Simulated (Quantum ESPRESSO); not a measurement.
# The (100) face of bcc Li (8-atom slab): surface electronic structure, part 4 of 6

How far below the vacuum do the levels of the (100) face of bcc Li (8-atom slab) lie, and where along the normal do they sit?

Quantum ESPRESSO 7.5; DFT, PBEsol, plane waves, ultrasoft GBRV pseudopotentials, scalar-relativistic.

So far, work function, upper face (eV): step 5 (planar potential and vacuum level) 2.97.

### Step 6. Projected DOS and spectra

projwfc.x splits the states by atom and shell, which the spectra need, since each shell has its own cross section.

The input, projwfc.in:

```
&projwfc
  prefix = 'pes'
  outdir = './tmp'
  filpdos = 'pes'
  ngauss = 0
  degauss = 0.01102
  DeltaE = 0.05
  Emin = -30.78
  Emax = 11.22
/
```

On the command line:

```bash
> OMP_NUM_THREADS=1 mpirun -n 4 projwfc.x -in projwfc.in > projwfc.out
```

Log:

```text
[banner, memory and clock lines left out]
Program PROJWFC v.7.5 starts

          URL

     ./tmp/pes.save/

     IMPORTANT: XC functional enforced from input :
     Exchange-correlation= PBESOL
                           (   1   4  10   8   0   0   0)
     Any further DFT definition will be discarded
     Please, verify this is what you really want

     negative rho (up, down):  1.364E-07 0.000E+00

     Gaussian broadening (read from input): ngauss,degauss=   0    0.011020

     Calling projwave ....
     one sub-group per band group will be used

     linear algebra parallelized on   4 procs

  Problem Sizes
  natomwfc =           40
  nx       =           20
  nbnd     =           24
  nkstot   =           21
  npwx     =         2272
  nkb      =           72

     Atomic states used for projection
     (read from pseudopotential files):

     state #   1: atom   1 (Li ), wfc  1 (l=0 m= 1)
     state #   2: atom   1 (Li ), wfc  2 (l=0 m= 1)
     state #   3: atom   1 (Li ), wfc  3 (l=1 m= 1)
     state #   4: atom   1 (Li ), wfc  3 (l=1 m= 2)
     state #   5: atom   1 (Li ), wfc  3 (l=1 m= 3)
     state #   6: atom   2 (Li ), wfc  1 (l=0 m= 1)
     state #   7: atom   2 (Li ), wfc  2 (l=0 m= 1)
     state #   8: atom   2 (Li ), wfc  3 (l=1 m= 1)
     state #   9: atom   2 (Li ), wfc  3 (l=1 m= 2)
     state #  10: atom   2 (Li ), wfc  3 (l=1 m= 3)
     state #  11: atom   3 (Li ), wfc  1 (l=0 m= 1)
     state #  12: atom   3 (Li ), wfc  2 (l=0 m= 1)
     state #  13: atom   3 (Li ), wfc  3 (l=1 m= 1)
     state #  14: atom   3 (Li ), wfc  3 (l=1 m= 2)
     state #  15: atom   3 (Li ), wfc  3 (l=1 m= 3)
     state #  16: atom   4 (Li ), wfc  1 (l=0 m= 1)
[...]
state #  33: atom   7 (Li ), wfc  3 (l=1 m= 1)
     state #  34: atom   7 (Li ), wfc  3 (l=1 m= 2)
     state #  35: atom   7 (Li ), wfc  3 (l=1 m= 3)
     state #  36: atom   8 (Li ), wfc  1 (l=0 m= 1)
     state #  37: atom   8 (Li ), wfc  2 (l=0 m= 1)
     state #  38: atom   8 (Li ), wfc  3 (l=1 m= 1)
     state #  39: atom   8 (Li ), wfc  3 (l=1 m= 2)
     state #  40: atom   8 (Li ), wfc  3 (l=1 m= 3)

 k =   0.0000000000  0.0000000000  0.0000000000
==== e(   1) =   -47.61497 eV ====
     psi = 0.487*[#   1]+0.487*[#  36]+0.007*[#   8]+0.007*[#  33]+0.004*[#   7]
          +0.004*[#  32]
    |psi|^2 = 1.000
==== e(   2) =   -47.61497 eV ====
     psi = 0.487*[#   1]+0.487*[#  36]+0.007*[#   8]+0.007*[#  33]+0.004*[#   7]
          +0.004*[#  32]
    |psi|^2 = 1.000
==== e(   3) =   -46.88261 eV ====
     psi = 0.278*[#  11]+0.278*[#  26]+0.186*[#  16]+0.186*[#  21]+0.016*[#   6]
          +0.016*[#  31]+0.006*[#   8]+0.006*[#  17]+0.006*[#  22]+0.006*[#  33]
          +0.003*[#   7]+0.003*[#  32]+0.002*[#  13]+0.002*[#  28]+0.002*[#  12]
          +0.002*[#  27]+0.001*[#   3]+0.001*[#  38]
    |psi|^2 = 1.000
==== e(   4) =   -46.87933 eV ====
     psi = 0.403*[#  11]+0.403*[#  26]+0.046*[#  16]+0.046*[#  21]+0.027*[#   6]
          +0.027*[#  31]+0.015*[#  18]+0.015*[#  23]+0.005*[#   8]+0.005*[#  33]
          +0.002*[#   7]+0.002*[#  32]+0.001*[#   3]+0.001*[#  38]+0.001*[#   2]
          +0.001*[#  37]
    |psi|^2 = 1.000
==== e(   5) =   -46.86905 eV ====
     psi = 0.290*[#  16]+0.290*[#  21]+0.167*[#  11]+0.167*[#  26]+0.022*[#   6]
          +0.022*[#  31]+0.008*[#  13]+0.008*[#  28]+0.008*[#  18]+0.008*[#  23]
          +0.003*[#  12]+0.003*[#  27]
    |psi|^2 = 1.000
==== e(   6) =   -46.85910 eV ====
     psi = 0.432*[#  16]+0.432*[#  21]+0.037*[#  11]+0.037*[#  26]+0.018*[#   6]
          +0.018*[#  31]+0.007*[#  17]+0.007*[#  22]+0.003*[#  13]+0.003*[#  28]
          +0.001*[#  18]+0.001*[#  23]
    |psi|^2 = 1.000
==== e(   7) =   -46.84847 eV ====
     psi = 0.444*[#   6]+0.444*[#  31]+0.038*[#  11]+0.038*[#  26]+0.004*[#  12]
          +0.004*[#  27]+0.004*[#  13]+0.004*[#  28]+0.003*[#   3]+0.003*[#  38]
          +0.003*[#   2]+0.003*[#  37]+0.002*[#  16]+0.002*[#  21]+0.001*[#   7]
          +0.001*[#  32]
    |psi|^2 = 1.000
==== e(   8) =   -46.84840 eV ====
     psi = 0.437*[#   6]+0.437*[#  31]+0.041*[#  11]+0.041*[#  26]+0.007*[#  16]
          +0.007*[#  21]+0.005*[#  13]+0.005*[#  28]+0.004*[#  12]+0.004*[#  27]
          +0.003*[#   3]+0.003*[#  38]+0.003*[#   2]+0.003*[#  37]+0.001*[#   7]
          +0.001*[#  32]
    |psi|^2 = 1.000
==== e(   9) =    -4.19225 eV ====
     psi = 0.178*[#  17]+0.178*[#  22]+0.143*[#  12]+0.143*[#  27]+0.090*[#   7]
          +0.090*[#  32]+0.040*[#   2]+0.040*[#  37]+0.014*[#   3]+0.014*[#  38]
          +0.012*[#   8]+0.012*[#  33]+0.007*[#  16]+0.007*[#  21]+0.006*[#  11]
          +0.006*[#  26]+0.005*[#  13]+0.005*[#  28]+0.003*[#   6]+0.003*[#  31]

    |psi|^2 = 1.000
==== e(  10) =    -3.86428 eV ====
     psi = 0.147*[#   7]+0.147*[#  32]+0.102*[#  12]+0.102*[#  27]+0.099*[#   2]
          +0.099*[#  37]+0.075*[#  18]+0.075*[#  23]+0.025*[#  13]+0.025*[#  28]
          +0.021*[#   3]+0.021*[#  38]+0.015*[#  17]+0.015*[#  22]+0.007*[#   6]
          +0.007*[#  31]+0.006*[#  11]+0.006*[#  26]+0.002*[#   1]+0.002*[#  36]

    |psi|^2 = 0.999
==== e(  11) =    -3.29245 eV ====
     psi = 0.136*[#  13]+0.136*[#  28]+0.123*[#   2]+0.123*[#  37]+0.074*[#   7]
[...]
|psi|^2 = 0.999
==== e(  12) =    -2.52820 eV ====
     psi = 0.175*[#   8]+0.175*[#  33]+0.119*[#   2]+0.119*[#  37]+0.084*[#  18]
[...]
+0.003*[#  16]+0.003*[#  21]
    |psi|^2 = 0.999
==== e(  13) =    -1.61414 eV ====
     psi = 0.147*[#   8]+0.147*[#  33]+0.095*[#   2]+0.095*[#  37]+0.092*[#   3]
[...]
+0.002*[#  16]+0.002*[#  21]+0.002*[#  31]+0.002*[#  36]
    |psi|^2 = 0.998
==== e(  14) =    -0.69142 eV ====
     psi = 0.247*[#   3]+0.247*[#  38]+0.114*[#  13]+0.114*[#  28]+0.053*[#   2]
[...]
|psi|^2 = 0.996
==== e(  15) =     0.24450 eV ====
     psi = 0.290*[#   3]+0.290*[#  38]+0.110*[#  18]+0.110*[#  23]+0.055*[#   8]
[...]
+0.002*[#  17]+0.002*[#  22]
    |psi|^2 = 0.979
==== e(  16) =     1.38606 eV ====
     psi = 0.164*[#   3]+0.164*[#  38]+0.130*[#  13]+0.130*[#  28]+0.127*[#   8]
[...]
+0.005*[#   7]+0.005*[#  32]+0.004*[#  12]+0.004*[#  27]
    |psi|^2 = 0.908
[...]
+0.001*[#   3]+0.001*[#  12]+0.001*[#  27]+0.001*[#  38]
[...]
+0.001*[#  27]
[...]
+0.015*[#  40]
[...]
+0.015*[#  40]
[...]
+0.001*[#   3]+0.001*[#  38]
[...]
+0.012*[#  25]
[...]
+0.012*[#  25]
[...]
+0.002*[#   7]+0.002*[#  32]+0.001*[#   3]+0.001*[#  38]
[...]
+0.003*[#  12]+0.003*[#  27]
[...]
+0.001*[#  18]+0.001*[#  23]+0.001*[#  12]+0.001*[#  27]
[...]
+0.001*[#  32]
[...]
+0.001*[#  32]
[...]
+0.002*[#  40]
[...]
+0.002*[#   1]+0.002*[#  36]
[...]
+0.004*[#  25]+0.004*[#  36]
[...]
+0.001*[#  19]+0.001*[#  20]+0.001*[#  24]+0.001*[#  25]
[...]
+0.001*[#  31]
[...]
+0.002*[#  22]+0.001*[#  13]+0.001*[#  28]
[...]
+0.001*[#  29]+0.001*[#  30]
[...]
+0.001*[#  14]+0.001*[#  15]+0.001*[#  29]+0.001*[#  30]
[...]
+0.001*[#   7]+0.001*[#  32]
[...]
+0.001*[#   3]+0.001*[#  38]
[...]
+0.002*[#   8]+0.002*[#  33]
[...]
+0.001*[#   3]+0.001*[#  38]
[...]
k =   0.0000000000  0.2000000000  0.0000000000
[...]
+0.001*[#   9]+0.001*[#  10]+0.001*[#  34]+0.001*[#  35]
[...]
+0.001*[#   9]+0.001*[#  10]+0.001*[#  34]+0.001*[#  35]
[...]
+0.001*[#  10]+0.001*[#  34]+0.001*[#  35]
[...]
+0.003*[#  12]+0.003*[#  27]
[...]
+0.001*[#  12]+0.001*[#  18]+0.001*[#  23]+0.001*[#  27]
[...]
+0.002*[#   7]+0.002*[#  32]+0.001*[#   2]+0.001*[#  37]
[...]
+0.004*[#   1]+0.004*[#  36]
[...]
+0.002*[#  21]+0.002*[#  34]+0.002*[#  35]
[...]
+0.007*[#  35]+0.001*[#   6]+0.001*[#  31]
[...]
+0.002*[#  34]+0.002*[#  35]
[...]
+0.003*[#   8]+0.003*[#  33]+0.002*[#  18]+0.002*[#  23]
[...]
+0.001*[#  15]+0.001*[#  29]+0.001*[#  30]
[...]
k =   0.0000000000  0.3000000000  0.0000000000
[...]
+0.001*[#  20]+0.001*[#  24]+0.001*[#  25]+0.001*[#  27]
[...]
+0.005*[#  22]+0.002*[#   6]+0.002*[#  31]
[...]
+0.002*[#  38]+0.002*[#  16]+0.002*[#  21]
[...]
+0.005*[#  32]+0.002*[#  12]+0.002*[#  27]
[...]
+0.003*[#  14]+0.003*[#  15]+0.003*[#  29]+0.003*[#  30]
[...]
+0.006*[#  35]+0.003*[#  12]+0.003*[#  27]
[...]
+0.003*[#  38]+0.001*[#   8]+0.001*[#  33]
[...]
k =   0.0000000000  0.4000000000  0.0000000000
[...]
+0.002*[#  20]+0.002*[#  24]+0.002*[#  25]
[...]
+0.002*[#  19]+0.002*[#  20]+0.002*[#  24]+0.002*[#  25]
[...]
+0.002*[#   7]+0.002*[#  32]+0.002*[#  39]+0.002*[#  40]
[...]
+0.005*[#  10]+0.005*[#  34]+0.005*[#  35]
[...]
+0.001*[#  28]+0.001*[#  29]+0.001*[#  30]
[...]
k =   0.0000000000 -0.5000000000  0.0000000000
[...]
+0.003*[#  35]+0.001*[#   2]+0.001*[#  37]
[...]
k =   0.1000000000  0.1000000000  0.0000000000
[...]
k =   0.1000000000  0.2000000000  0.0000000000
[...]
+0.006*[#   8]+0.006*[#  33]+0.002*[#  18]+0.002*[#  23]
[...]
+0.003*[#   3]+0.003*[#  38]+0.002*[#  18]+0.002*[#  23]
[...]
k =   0.1000000000  0.3000000000  0.0000000000
[...]
+0.001*[#  19]+0.001*[#  20]+0.001*[#  24]+0.001*[#  25]
[...]
+0.002*[#  18]+0.002*[#  23]
[...]
+0.006*[#  14]+0.006*[#  15]+0.006*[#  29]+0.006*[#  30]
[...]
+0.002*[#  29]+0.002*[#  30]
[...]
+0.002*[#  18]+0.002*[#  23]
[...]
+0.003*[#   7]+0.003*[#  32]+0.001*[#   2]+0.001*[#  37]
[...]
k =   0.1000000000  0.4000000000  0.0000000000
[...]
[... cut ...]
[...]
+0.001*[#  27]+0.001*[#  28]
[...]
+0.004*[#   1]+0.004*[#  36]
[...]
+0.015*[#  40]
[...]
+0.012*[#  25]
[...]
+0.071*[#  34]+0.071*[#  35]
[...]
+0.008*[#  37]
[...]
+0.007*[#  35]
[...]
k =   0.2000000000  0.3000000000  0.0000000000
[...]
+0.002*[#  39]+0.002*[#  40]+0.001*[#   2]+0.001*[#  37]
[...]
+0.002*[#  39]+0.002*[#  40]+0.001*[#   2]+0.001*[#  37]
[...]
+0.001*[#  19]+0.001*[#  20]+0.001*[#  24]+0.001*[#  25]
[...]
+0.002*[#  27]+0.001*[#  17]+0.001*[#  22]
[...]
+0.005*[#  22]
[...]
+0.001*[#  29]+0.001*[#  30]+0.001*[#  38]
[...]
+0.001*[#  38]+0.001*[#  39]+0.001*[#  40]
[...]
+0.003*[#  28]
[...]
+0.002*[#  36]
[...]
+0.003*[#  31]+0.003*[#  36]
[...]
+0.001*[#  21]
[...]
+0.002*[#   7]+0.002*[#  32]
[...]
|psi|^2 = 0.995
==== e(  16) =     0.84524 eV ====
     psi = 0.073*[#   9]+0.073*[#  10]+0.073*[#  34]+0.073*[#  35]+0.067*[#  14]
[...]
+0.005*[#  32]+0.002*[#  12]+0.002*[#  27]
    |psi|^2 = 0.994
==== e(  17) =     1.67903 eV ====
     psi = 0.199*[#   3]+0.199*[#  38]+0.040*[#  18]+0.040*[#  23]+0.037*[#   9]
[...]
+0.002*[#  20]+0.002*[#  24]+0.002*[#  25]
    |psi|^2 = 0.961
==== e(  18) =     1.86146 eV ====
     psi = 0.099*[#   3]+0.099*[#  38]+0.060*[#   4]+0.060*[#   5]+0.060*[#  39]
[...]
+0.002*[#  15]+0.002*[#  29]+0.002*[#  30]
    |psi|^2 = 0.968
==== e(  19) =     2.69752 eV ====
     psi = 0.095*[#   3]+0.095*[#  38]+0.073*[#   8]+0.073*[#  33]+0.073*[#  19]
[...]
+0.007*[#  35]+0.001*[#  17]+0.001*[#  22]
    |psi|^2 = 0.930
==== e(  20) =     2.94745 eV ====
     psi = 0.085*[#  14]+0.085*[#  15]+0.085*[#  29]+0.085*[#  30]+0.070*[#   4]
[...]
+0.004*[#  32]+0.004*[#  34]+0.004*[#  35]
    |psi|^2 = 0.971
==== e(  21) =     3.24138 eV ====
     psi = 0.030*[#   4]+0.030*[#   5]+0.030*[#  39]+0.030*[#  40]+0.028*[#  18]
[...]
+0.012*[#  27]+0.010*[#   8]+0.010*[#  33]+0.007*[#  14]+0.007*[#  15]
          +0.007*[#  29]+0.007*[#  30]+0.003*[#   7]+0.003*[#  17]+0.003*[#  22]
          +0.003*[#  32]+0.002*[#  19]+0.002*[#  20]+0.002*[#  24]+0.002*[#  25]

    |psi|^2 = 0.453
==== e(  22) =     3.49176 eV ====
     psi = 0.042*[#   9]+0.042*[#  10]+0.042*[#  34]+0.042*[#  35]+0.041*[#  14]
          +0.041*[#  15]+0.041*[#  29]+0.041*[#  30]+0.038*[#  17]+0.038*[#  22]
          +0.031*[#  19]+0.031*[#  20]+0.031*[#  24]+0.031*[#  25]+0.030*[#  12]
          +0.030*[#  27]+0.019*[#   7]+0.019*[#  32]+0.019*[#   2]+0.019*[#  37]
          +0.019*[#   4]+0.019*[#   5]+0.019*[#  39]+0.019*[#  40]+0.015*[#   3]
          +0.015*[#  38]+0.003*[#  13]+0.003*[#  28]+0.002*[#   8]+0.002*[#  33]

    |psi|^2 = 0.785
==== e(  23) =     4.02597 eV ====
     psi = 0.031*[#   3]+0.031*[#  38]+0.027*[#   2]+0.027*[#  37]+0.021*[#   9]
          +0.021*[#  10]+0.021*[#  34]+0.021*[#  35]+0.021*[#  12]+0
```

Run time: 1.2 s. Hardware: 4 MPI ranks of Arm Neoverse V1, shared host; 4.6 s of CPU time.

Numbers from this step:

```
share of occupied states in no projected shell : 0.0014 of the occupied states in the window
DOS at the Fermi level                         : 4.384 states/eV/cell
```

DOS against E, zero at the Fermi level; read off at these points; values in states/eV/cell:

| E (eV) | total | Li 2p | Li 2s |
| --- | --- | --- | --- |
| -5.27 | 0 | 0 | 0 |
| -4.97 | 0 | 0 | 0 |
| -4.67 | 0 | 0 | 0 |
| -4.37 | 0 | 0 | 0 |
| -4.07 | 0 | 0 | 0 |
| -3.77 | 3.3e-4 | 2.5e-5 | 3.0e-4 |
| -3.47 | 0.191 | 0.0262 | 0.165 |
| -3.17 | 0.732 | 0.200 | 0.532 |
| -2.87 | 1.22 | 0.478 | 0.737 |
| -2.57 | 1.79 | 0.942 | 0.857 |
| -2.27 | 2.05 | 1.22 | 0.830 |
| -1.97 | 1.78 | 1.17 | 0.607 |
| -1.67 | 2.8 | 1.96 | 0.839 |
| -1.57 | 3.06 | 2.17 | 0.879 |
| -1.37 | 2.38 | 1.75 | 0.628 |
| -1.07 | 2.71 | 2.12 | 0.577 |
| -0.87 | 3.52 | 2.80 | 0.713 |
| -0.77 | 3.90 | 3.13 | 0.757 |
| -0.57 | 2.96 | 2.42 | 0.537 |
| -0.27 | 3.63 | 3.10 | 0.517 |
| 0.03 | 4.58 | 4.02 | 0.546 |
| 0.33 | 5.02 | 4.59 | 0.411 |
| 0.53 | 5.87 | 5.45 | 0.396 |
| 0.63 | 5.34 | 5.01 | 0.321 |
| 0.93 | 2.88 | 2.74 | 0.130 |
| 1.23 | 4.91 | 4.67 | 0.206 |
| 1.53 | 2.59 | 2.49 | 0.0741 |
| 1.83 | 1.21 | 1.17 | 0.0233 |
| 2.13 | 1.64 | 1.20 | 0.387 |
| 2.43 | 6.68 | 5.01 | 1.45 |
| 2.73 | 4.16 | 3.28 | 0.423 |
| 3.03 | 2.92 | 1.96 | 0.525 |
| 3.33 | 2.83 | 1.86 | 0.648 |

This run's widths, added to any smearing of the DOS itself: Gaussian 0.6 eV, Lorentzian 0.05 eV plus 0.03 an eV of depth. Table of intensity by binding energy, zero at the Fermi level; values in % of the maximum within 13 eV:

| binding energy (eV) | 21.2 eV | 40.8 eV | 600 eV | 1486.7 eV | 5950 eV |
| --- | --- | --- | --- | --- | --- |
| -1.43 | 0.619 | 0.627 | 0.585 | 0.578 | 0.574 |
| -1.13 | 0.837 | 0.844 | 0.774 | 0.763 | 0.757 |
| -0.93 | 1.10 | 1.10 | 0.989 | 0.973 | 0.964 |
| -0.63 | 2.55 | 2.49 | 2.09 | 2.04 | 2.01 |
| -0.33 | 12.7 | 12.1 | 9.47 | 9.19 | 9.03 |
| -0.13 | 32.4 | 30.9 | 23.9 | 23.2 | 22.8 |
| -0.03 | 45.8 | 43.8 | 33.9 | 32.9 | 32.3 |
| 0.17 | 71.8 | 69.4 | 54.5 | 53.0 | 52.0 |
| 0.47 | 93.7 | 92.4 | 75.9 | 74.0 | 72.9 |
| 0.67 | 99.2 | 98.9 | 84.1 | 82.3 | 81.3 |
| 0.97 | 97.7 | 98.3 | 87.8 | 86.4 | 85.5 |
| 1.27 | 93.7 | 96.5 | 89.9 | 88.8 | 88.1 |
| 1.47 | 94.7 | 98.9 | 94.7 | 93.7 | 93.1 |
| 1.77 | 93.1 | 97.7 | 97.9 | 97.2 | 96.8 |
| 2.07 | 88.7 | 94.1 | 98.4 | 98.1 | 97.9 |
| 2.37 | 85.5 | 91.5 | 99.9 | 99.9 | 100.0 |
| 2.57 | 80.8 | 86.4 | 97.5 | 97.8 | 97.9 |
| 2.87 | 69.4 | 73.7 | 87.6 | 88.2 | 88.6 |
| 3.17 | 50.0 | 52.4 | 65.4 | 66.2 | 66.6 |
| 3.37 | 33.2 | 34.5 | 44.2 | 44.8 | 45.2 |
| 3.67 | 12.7 | 13.0 | 17.0 | 17.3 | 17.4 |
| 3.97 | 3.89 | 4.01 | 5.06 | 5.13 | 5.17 |
| 4.17 | 2.08 | 2.16 | 2.62 | 2.65 | 2.67 |
| 4.47 | 1.18 | 1.24 | 1.44 | 1.45 | 1.46 |
| 4.77 | 0.826 | 0.864 | 0.992 | 0.997 | 1.000 |
| 4.97 | 0.681 | 0.712 | 0.811 | 0.814 | 0.816 |
| 5.27 | 0.531 | 0.555 | 0.626 | 0.628 | 0.629 |

Maxima picked by a test of local sharpness, so broad peaks and shoulders can be missing; peaks within 0.45 eV of a curve's cut are left out. Valence peaks, by row:

| photon energy (eV) | binding energy (eV) | height (% of the maximum within 13 eV) | main shell | its share (%) |
| --- | --- | --- | --- | --- |
| 21.2 | 1.546 | 95.04 | Li 2s | 70.34 |
| 21.2 | 0.7957 | 100 | Li 2s | 59.75 |
| 40.8 | 1.596 | 99.51 | Li 2s | 83.62 |
| 40.8 | 0.7957 | 100 | Li 2s | 75.74 |
| 600 | 2.346 | 100 | Li 2s | 98.82 |
| 1487 | 2.346 | 100 | Li 2s | 99.46 |
| 5950 | 2.346 | 100 | Li 2s | 99.86 |

Sums over each group's atoms; left-over states aren't shared out by site. Site centres, by row:

| group | element | shell | occupied states | centre of occupied part (eV) | centre up to the window's top (eV) |
| --- | --- | --- | --- | --- | --- |
| layer 1 | Li | 2s | 0.3385 | -1.459 | 0.395 |
| layer 1 | Li | 2p | 0.5461 | -1.027 | 1.118 |
| layer 2 | Li | 2s | 0.2832 | -1.919 | -0.8376 |
| layer 2 | Li | 2p | 0.8292 | -1.111 | 0.3214 |
| layer 3 | Li | 2s | 0.2632 | -1.94 | -0.6025 |
| layer 3 | Li | 2p | 0.7376 | -1.231 | 0.3801 |
| middle | Li | 2s | 0.5277 | -1.913 | -0.751 |
| middle | Li | 2p | 1.472 | -1.191 | 0.3386 |
| other layers | Li | 2s | 0.8849 | -1.749 | -0.1871 |
| other layers | Li | 2p | 2.113 | -1.131 | 0.6591 |

Window up to 3.3 eV. Shell moments, by row:

| element | shell | occupied states an atom | centre of occupied part (eV) | rms width of occupied part (eV) | centre up to the window's top (eV) | rms width up to the window's top (eV) |
| --- | --- | --- | --- | --- | --- | --- |
| Li | 2s | 0.2872 | -1.787 | 0.9392 | -0.299 | 2.106 |
| Li | 2p | 0.7123 | -1.147 | 0.8094 | 0.5877 | 1.573 |

(Part 4 of 6 ends here.)

[Logs are printed without paths, hosts, clocks, repeated set-up lines and the standing remarks that a program may print on its own settings, such as how far it seeks lower states.]

[Hosts, paths, dates, database ids (printed as entryN), source tags and the programs' standing remarks are cut or masked in the printed files.]

[Maps of the electrostatic potential energy from the unnamed code leave out the sawtooth potential of an applied field or a dipole correction, so their vacuum need not be flat; work functions include it.]
